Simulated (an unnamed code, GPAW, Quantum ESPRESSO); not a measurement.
# Monolayer T-TiS2: surface electronic structure, part 6 of 8

Aim: the bands that angle-resolved photoemission would see on monolayer T-TiS2, and the vacuum level.

unnamed code, Quantum ESPRESSO 7.5 and GPAW 26.7.0; DFT, LDA, plane-wave PAW, default files, scalar-relativistic (the session's first sound run).

So far, work function, upper face (eV): 5.96 in steps 3, 4 and 6.

### 8. Quantum ESPRESSO: bands

Level of this step: DFT, LDA, plane waves, ultrasoft GBRV pseudopotentials, scalar-relativistic (Quantum ESPRESSO).

The bands are solved at chosen points on the fixed potential, and their plane-wave coefficients give each state's share by layer.

bands.in

```
&control
  calculation = 'bands'
  prefix = 'pes'
  outdir = './tmp'
  pseudo_dir = './pp'
  verbosity = 'high'
/
&system
  ibrav = 0
  nat = 3
  ntyp = 2
  ecutwfc = 40.0
  ecutrho = 200.0
  occupations = 'smearing'
  nbnd = 20
  smearing = 'fd'
  degauss = 0.00367
/
&electrons
  conv_thr = 1.8e-08
  mixing_beta = 0.3
  electron_maxstep = 120
  mixing_mode = 'local-TF'
  diago_full_acc = .true.
/
ATOMIC_SPECIES
S 32.0600 s_lda_v1.4.uspp.F.UPF
Ti 47.8670 ti_lda_v1.4.uspp.F.UPF
CELL_PARAMETERS angstrom
 3.276644616 -0.000000000 -0.000000000
 -1.638322308 2.837657477 0.000000000
 -0.000000000 0.000000000 17.803164278
ATOMIC_POSITIONS crystal
S 0.666666667 0.333333333 0.580177485
Ti 0.333333333 0.666666667 0.499966917
S -0.000000000 -0.000000000 0.419758075
K_POINTS crystal
48
 0.33333333 0.33333333 0.00000000 1
 0.31666667 0.31666667 0.00000000 1
 0.30000000 0.30000000 0.00000000 1
 0.28333333 0.28333333 0.00000000 1
 0.26666667 0.26666667 0.00000000 1
 0.25000000 0.25000000 0.00000000 1
 ! [... 40 more points ...]
 0.36666667 0.26666667 0.00000000 1
 0.35000000 0.30000000 0.00000000 1
```

Started as:

```
$ OMP_NUM_THREADS=1 mpirun -n 4 pw.x -nk 4 -in bands.in > bands.out
```

The program printed:

```text
[banner, memory and clock lines left out]
Program PWSCF v.7.5 starts

          URL

     Atomic positions and unit cell read from directory:
     ./tmp/pes.save/

     Message from routine setup:
     using ibrav=0 with symmetry is DISCOURAGED, use correct ibrav instead

     G-vector sticks info

     bravais-lattice index     =            0
     lattice parameter (alat)  =       6.1920  a.u.
     unit-cell volume          =    1117.0770 (a.u.)^3
     number of atoms/cell      =            3
     number of atomic types    =            2
     number of electrons       =        24.00
     number of Kohn-Sham states=           20
     kinetic-energy cutoff     =      40.0000  Ry
     charge density cutoff     =     200.0000  Ry
     Exchange-correlation=  SLA  PZ   NOGX NOGC
                           (   1   1   0   0   0   0   0)

     celldm(1)=   6.191961  celldm(2)=   0.000000  celldm(3)=   0.000000
     celldm(4)=   0.000000  celldm(5)=   0.000000  celldm(6)=   0.000000

     crystal axes: (cart. coord. in units of alat)
               a(1) = (   1.000000  -0.000000  -0.000000 )
               a(2) = (  -0.500000   0.866025   0.000000 )
               a(3) = (  -0.000000   0.000000   5.433352 )

     reciprocal axes: (cart. coord. in units 2 pi/alat)
               b(1) = (  1.000000  0.577350  0.000000 )
               b(2) = (  0.000000  1.154701  0.000000 )
               b(3) = (  0.000000  0.000000  0.184048 )

     PseudoPot. # 1 for S  read from file:
     ./pp/s_lda_v1.4.uspp.F.UPF
     Pseudo is Ultrasoft + core correction, Zval =  6.0
     Generated by new atomic code, or converted to UPF format
     Using radial grid of  907 points,  6 beta functions with:
                l(1) =   0
                l(2) =   0
                l(3) =   1
                l(4) =   1
                l(5) =   2
                l(6) =   2
     Q(r) pseudized with  8 coefficients,  rinner =    1.300   1.300   1.300
                                                       1.300   1.300

     PseudoPot. # 2 for Ti read from file:
     ./pp/ti_lda_v1.4.uspp.F.UPF
     Pseudo is Ultrasoft + core correction, Zval = 12.0
     Generated by new atomic code, or converted to UPF format
     Using radial grid of  851 points,  6 beta functions with:
                l(1) =   0
                l(2) =   0
                l(3) =   1
                l(4) =   1
                l(5) =   2
                l(6) =   2
     Q(r) pseudized with  6 coefficients,  rinner =    1.000   1.000   1.000
                                                       1.000   1.000

     atomic species   valence    mass     pseudopotential
     S                 6.00    32.06000     S ( 1.00)
     Ti               12.00    47.86700     Ti( 1.00)

      6 Sym. Ops. (no inversion) found

                                    s                        frac. trans.

      isym =  1     identity

 cryst.   s( 1) = (     1          0          0      )
                  (     0          1          0      )
                  (     0          0          1      )

 cart.    s( 1) = (  1.0000000 -0.0000000  0.0000000 )
                  (  0.0000000  1.0000000  0.0000000 )
                  (  0.0000000  0.0000000  1.0000000 )

      isym =  2     120 deg rotation - cryst. axis [0,0,1]

 cryst.   s( 2) = (     0          1          0      )
                  (    -1         -1          0      )
                  (     0          0          1      )

 cart.    s( 2) = ( -0.5000000 -0.8660254  0.0000000 )
                  (  0.8660254 -0.5000000  0.0000000 )
                  (  0.0000000  0.0000000  1.0000000 )

      isym =  3     120 deg rotation - cryst. axis [0,0,-1]

 cryst.   s( 3) = (    -1         -1          0      )
                  (     1          0          0      )
                  (     0          0          1      )

 cart.    s( 3) = ( -0.5000000  0.8660254  0.0000000 )
                  ( -0.8660254 -0.5000000  0.0000000 )
                  (  0.0000000  0.0000000  1.0000000 )

      isym =  4     inv. 180 deg rotation - cart. axis [1,0,0]

 cryst.   s( 4) = (    -1          0          0      )
                  (     1          1          0      )
                  (     0          0          1      )

 cart.    s( 4) = ( -1.0000000 -0.0000000  0.0000000 )
                  (  0.0000000  1.0000000  0.0000000 )
                  (  0.0000000  0.0000000  1.0000000 )

      isym =  5     inv. 180 deg rotation - cryst. axis [0,1,0]

 cryst.   s( 5) = (     1          1          0      )
                  (     0         -1          0      )
                  (     0          0          1      )

 cart.    s( 5) = (  0.5000000  0.8660254  0.0000000 )
                  (  0.8660254 -0.5000000  0.0000000 )
                  (  0.0000000  0.0000000  1.0000000 )

      isym =  6     inv. 180 deg rotation - cryst. axis [1,1,0]

 cryst.   s( 6) = (     0         -1          0      )
                  (    -1          0          0      )
                  (     0          0          1      )

 cart.    s( 6) = (  0.5000000 -0.8660254  0.0000000 )
                  ( -0.8660254 -0.5000000  0.0000000 )
                  (  0.0000000  0.0000000  1.0000000 )

   Cartesian axes

     site n.     atom                  positions (alat units)
         1        S      tau(   1) = (   0.5000000   0.2886751   3.1523086  )
         2        Ti     tau(   2) = (  -0.0000000   0.5773503   2.7164964  )
         3        S      tau(   3) = (   0.0000000   0.0000000   2.2806935  )

   Crystallographic axes

     site n.     atom                  positions (cryst. coord.)
         1        S      tau(   1) = (  0.6666667  0.3333333  0.5801775  )
         2        Ti     tau(   2) = (  0.3333333  0.6666667  0.4999669  )
         3        S      tau(   3) = (  0.0000000  0.0000000  0.4197581  )

     number of k points=    48  Fermi-Dirac smearing, width (Ry)=  0.0037
                       cart. coord. in units 2pi/alat
        k(    1) = (   0.3333333   0.5773503   0.0000000), wk =   0.0416667
        k(    2) = (   0.3166667   0.5484828   0.0000000), wk =   0.0416667
        k(    3) = (   0.3000000   0.5196152   0.0000000), wk =   0.0416667
        k(    4) = (   0.2833333   0.4907477   0.0000000), wk =   0.0416667
        k(    5) = (   0.2666667   0.4618802   0.0000000), wk =   0.0416667
        k(    6) = (   0.2500000   0.4330127   0.0000000), wk =   0.0416667
        k(    7) = (   0.2333333   0.4041452   0.0000000), wk =   0.0416667
        k(    8) = (   0.2166667   0.3752777   0.0000000), wk =   0.0416667
        k(    9) = (   0.2000000   0.3464102   0.0000000), wk =   0.0416667
        k(   10) = (   0.1833333   0.3175426   0.0000000), wk =   0.0416667
        k(   11) = (   0.1666667   0.2886751   0.0000000), wk =   0.0416667
        k(   12) = (   0.1500000   0.2598076   0.0000000), wk =   0.0416667
        k(   13) = (   0.1333333   0.2309401   0.0000000), wk =   0.0416667
        k(   14) = (   0.1166667   0.2020726   0.0000000), wk =   0.0416667
        k(   15) = (   0.1000000   0.1732051   0.0000000), wk =   0.0416667
        k(   16) = (   0.0833333   0.1443376   0.0000000), wk =   0.0416667
[...]
cryst. coord.
[...]
k(   41) = (   0.4666667   0.0666667   0.0000000), wk =   0.0416667
        k(   42) = (   0.4500000   0.1000000   0.0000000), wk =   0.0416667
        k(   43) = (   0.4333333   0.1333333   0.0000000), wk =   0.0416667
        k(   44) = (   0.4166667   0.1666667   0.0000000), wk =   0.0416667
        k(   45) = (   0.4000000   0.2000000   0.0000000), wk =   0.0416667
        k(   46) = (   0.3833333   0.2333333   0.0000000), wk =   0.0416667
        k(   47) = (   0.3666667   0.2666667   0.0000000), wk =   0.0416667
        k(   48) = (   0.3500000   0.3000000   0.0000000), wk =   0.0416667

     Dense  grid:    53203 G-vectors     FFT dimensions: (  27,  27, 160)

     Smooth grid:    38211 G-vectors     FFT dimensions: (  25,  25, 135)

     Check: negative core charge=   -0.000001

     The potential is recalculated from file :
     ./tmp/pes.save/charge-density

     negative rho (up, down):  3.731E-03 0.000E+00
     Starting wfcs are   18 randomized atomic wfcs +    2 random wfcs

     Band Structure Calculation
     Davidson diagonalization with overlap

     Computing kpt #:     1  of    12 on this pool

     Computing kpt #:     2  of    12 on this pool

     Computing kpt #:     3  of    12 on this pool

     Computing kpt #:     4  of    12 on this pool

     Computing kpt #:     5  of    12 on this pool

     Computing kpt #:     6  of    12 on this pool

     Computing kpt #:     7  of    12 on this pool

     Computing kpt #:     8  of    12 on this pool

     Computing kpt #:     9  of    12 on this pool

     Computing kpt #:    10  of    12 on this pool

     Computing kpt #:    11  of    12 on this pool

     Computing kpt #:    12  of    12 on this pool

     ethr =  7.50E-11,  avg # of iterations = 59.3

     End of band structure calculation

          k = 0.3333 0.5774 0.0000 (  4764 PWs)   bands (ev):

   -57.9567 -34.6255 -34.6255 -34.5263 -13.0530 -13.0529  -5.7123  -5.7122
    -5.5065  -4.0823  -3.7497  -3.7497   0.2217   0.6072   0.6072   2.3918
     2.3918   6.3755   7.1830   7.1831

          k = 0.3167 0.5485 0.0000 (  4772 PWs)   bands (ev):

   -57.9568 -34.6356 -34.6142 -34.5265 -13.0674 -13.0523  -5.8099  -5.7256
    -5.3621  -4.1030  -3.7580  -3.7125   0.1976   0.5602   0.6708   2.2285
     2.5675   6.3801   7.0524   7.2004

          k = 0.3000 0.5196 0.0000 (  4764 PWs)   bands (ev):

   -57.9571 -34.6434 -34.6028 -34.5271 -13.0878 -13.0766  -5.9197  -5.7338
    -5.1411  -4.1401  -3.7955  -3.6137   0.1503   0.5121   0.7425   2.0825
     2.7459   6.3977   6.8125   7.2296

          k = 0.2833 0.4907 0.0000 (  4766 PWs)   bands (ev):

   -57.9576 -34.6487 -34.5913 -34.5282 -13.1284 -13.1142  -5.9739  -5.7365
    -4.9114  -4.1613  -3.8656  -3.4810   0.0974   0.4647   0.8000   1.9638
     2.9068   6.4280   6.5779   7.2636

          k = 0.2667 0.4619 0.0000 (  4766 PWs)   bands (ev):

   -57.9584 -34.6510 -34.5800 -34.5297 -13.2084 -13.1469  -5.9650  -5.7328
    -4.6842  -4.1512  -3.9675  -3.3280   0.0397   0.4186   0.8407   1.8766
     3.0296   6.3866   6.4598   7.2897

          k = 0.2500 0.4330 0.0000 (  4756 PWs)   bands (ev):

   -57.9595 -34.6501 -34.5689 -34.5316 -13.3151 -13.1855  -5.8930  -5.7212
    -4.4706  -4.1039  -4.0940  -3.1617  -0.0269   0.3734   0.8728   1.8173
     3.0953   6.2499   6.4616   7.2802

          k = 0.2333 0.4041 0.0000 (  4766 PWs)   bands (ev):

   -57.9608 -34.6462 -34.5583 -34.5340 -13.4449 -13.2295  -5.7612  -5.6990
    -4.3371  -4.1792  -4.0181  -2.9875  -0.1032   0.3293   0.9045   1.7793
     3.0932   6.1584   6.3746   7.1859

          k = 0.2167 0.3753 0.0000 (  4764 PWs)   bands (ev):

   -57.9623 -34.6391 -34.5486 -34.5363 -13.5930 -13.2781  -5.6632  -5.5760
    -4.4614  -4.0444  -3.8957  -2.8110  -0.1843   0.2872   0.9350   1.7600
     3.0246   6.0795   6.1694   7.0007

          k = 0.2000 0.3464 0.0000 (  4770 PWs)   bands (ev):

[...]
2.9022   5.8951   5.9697   6.7615

          k = 0.1833 0.3175 0.0000 (  4784 PWs)   bands (ev):

[...]
2.7442   5.6033   5.8064   6.5011

          k = 0.1667 0.2887 0.0000 (  4774 PWs)   bands (ev):

[...]
2.5701   5.3186   5.6005   6.2415

          k = 0.1500 0.2598 0.0000 (  4780 PWs)   bands (ev):

[...]
2.3997   5.0515   5.3760   5.9938

          k = 0.1333 0.2309 0.0000 (  4768 PWs)   bands (ev):

[...]
2.2542   4.8066   5.1519   5.7629

          k = 0.1167 0.2021 0.0000 (  4750 PWs)   bands (ev):

[...]
2.2587   4.5861   4.9401   5.5512

          k = 0.1000 0.1732 0.0000 (  4757 PWs)   bands (ev):

[...]
2.3965   4.3913   4.7477   5.3598

          k = 0.0833 0.1443 0.0000 (  4755 PWs)   bands (ev):

[...]
2.5231   4.2227   4.5789   5.1894

[...]
k = 0.4667 0.3464 0.0000 (  4784 PWs)   bands (ev):

[...]
3.2928   5.1382   5.5580   6.7604

          k = 0.4500 0.3753 0.0000 (  4780 PWs)   bands (ev):

[...]
3.2508   5.3715   5.7213   7.0455

          k = 0.4333 0.4041 0.0000 (  4784 PWs)   bands (ev):

[...]
3.1892   5.6333   5.9074   7.4188

          k = 0.4167 0.4330 0.0000 (  4766 PWs)   bands (ev):

[...]
3.1061   5.9108   6.0841   7.5689

          k = 0.4000 0.4619 0.0000 (  4748 PWs)   bands (ev):

   -57.9577 -34.6648 -34.5738 -34.5284 -13.2079 -13.0401  -6.3880  -5.6347
    -4.5481  -4.1765  -3.7831  -3.4109  -0.2413   0.6881   0.8020   2.0838
     3.0001   6.2002   6.2255   7.4326

          k = 0.3833 0.4907 0.0000 (  4760 PWs)   bands (ev):

   -57.9573 -34.6561 -34.5871 -34.5276 -13.1570 -13.0383  -6.2239  -5.6535
    -4.8143  -4.1682  -3.8064  -3.5100  -0.0713   0.6936   0.7181   2.0711
     2.8716   6.3184   6.4983   7.3071

          k = 0.3667 0.5196 0.0000 (  4766 PWs)   bands (ev):

   -57.9570 -34.6466 -34.6007 -34.5269 -13.1106 -13.0392  -6.0424  -5.6743
    -5.0973  -4.1400  -3.7882  -3.6153   0.0768   0.6415   0.6801   2.1257
     2.7231   6.3637   6.7955   7.2241

          k = 0.3500 0.5485 0.0000 (  4764 PWs)   bands (ev):

   -57.9568 -34.6363 -34.6136 -34.5265 -13.0741 -13.0438  -5.8512  -5.6947
    -5.3540  -4.1025  -3.7635  -3.7069   0.1842   0.5942   0.6492   2.2382
     2.5603   6.3758   7.0603   7.1866

     XML data file, pseudopotentials, collected wavefunctions

```

A(k,E), total over k along the path and E. Zero: Fermi level.

Ten even steps from '_' (0.01 eV⁻¹) to '@' (5.05 eV⁻¹), each cell a mean:
```
______..------------++**++**++..____________________::::____
____________..........==@@++::------..____________::..______
______________________++++++..____..::----::::::--..________
____________________----__::==..__________....::____________
______________..::----______::----..________________________
__________..----==++--______::====****----------..__________
________::::__::--::::--::--::::..__::==--......--..________
____..--..__::--::______....____::______::--------++--..____
====--....==++--................--::..............::========
**++++****==..::------******==--::==::------======----==++##
..::--++==....::__..--..__..--..__..::__::--========++==::..
__..--....----__::::__________::::__::==::____________::..__
::--..__..--++++::______________..====--..______________--::
%%==--==**==--::--..____________::----::::--------------==##
::====--..______..::--::::::----..____::::____________..----
______________________..::..____________..::______..::--____
__________________________________________..--------..______
____________________________________________________________
____________________________________________________________
____________________________________________________________
____________________________________________________________
____________________________________________________________
```
Columns: k along the path (Å⁻¹) from 0 to 3.02; rows upwards: E (eV) from -7.7 to 1.19.

Peaks of A(k,E) at the labelled points: for each region the eleven nearest the zero at most, each over 6 % of that point's highest, and the highest may be left out; weight and spread sum the levels within three half widths or 0.3 eV, so near peaks share levels. Peaks of the spectral function, the first 40 of 47 rows:

```tsv
point	weight on	E (eV)	A (1/eV)	weight near the peak	rms spread of levels (eV)
K	total	-4.4	6.988	3	0.097
K	total	-4.22	4.518	3	0.097
K	total	-2.76	3.762	1	0
K	total	-2.44	6.654	2	0
K	top	-4.4	1.879	0.846	0.1
K	top	-4.2	1.359	0.846	0.1
K	top	-2.76	1.357	0.377	0
K	top	-2.44	1.873	0.555	0
K	middle	-4.4	1.23	0.452	0.08
K	middle	-2.44	1.775	0.554	0
Γ	total	-4.9	3.2	1	0
Γ	total	-2.6	6.399	2	0
Γ	total	-1.58	3.28	1	0
Γ	total	0.44	7.656	4	0.105
Γ	total	0.64	7.704	4	0.105
Γ	total	1.12	3.577	1	0
Γ	top	-4.9	0.807	0.252	0
Γ	top	-2.6	1.083	0.337	0
Γ	top	-1.58	0.942	0.29	0
Γ	top	0.44	2.331	0.816	0.071
Γ	top	1.12	0.697	0.2	0
Γ	middle	-4.9	1.164	0.364	0
Γ	middle	-2.6	2.45	0.768	0
Γ	middle	-1.58	0.47	0.137	0
Γ	middle	0.64	4.075	1.337	0.051
Γ	middle	1.1	1.08	0.285	0
M	total	-5.56	3.211	1	0
M	total	-4.28	3.238	1	0
M	total	-3.02	3.466	1	0
M	total	-2.66	3.504	1	0
M	total	-1.94	3.303	1	0
M	total	-1.1	3.284	1	0
M	total	0.02	3.217	1	0
M	top	-5.56	0.879	0.273	0
M	top	-4.28	1.091	0.338	0
M	top	-3.02	0.888	0.257	0
M	top	-2.66	0.83	0.234	0
M	top	-1.94	0.995	0.303	0
M	top	-1.1	1.059	0.325	0
M	top	0.02	0.589	0.182	0
```

Levels are drawn here with a half width of 0.1 eV, so heights of A(k,E) don't compare between steps with other widths.

(Part 6 of 8 ends here.)

[Logs are printed without paths, hosts, clocks, repeated set-up lines and the standing remarks that a program may print on its own settings, such as how far it seeks lower states.]

[Hosts, paths, dates, database ids (printed as entryN), source tags and the programs' standing remarks are cut or masked in the printed files.]

[Maps of the electrostatic potential energy from the unnamed code leave out the sawtooth potential of an applied field or a dipole correction, so their vacuum need not be flat; work functions include it.]
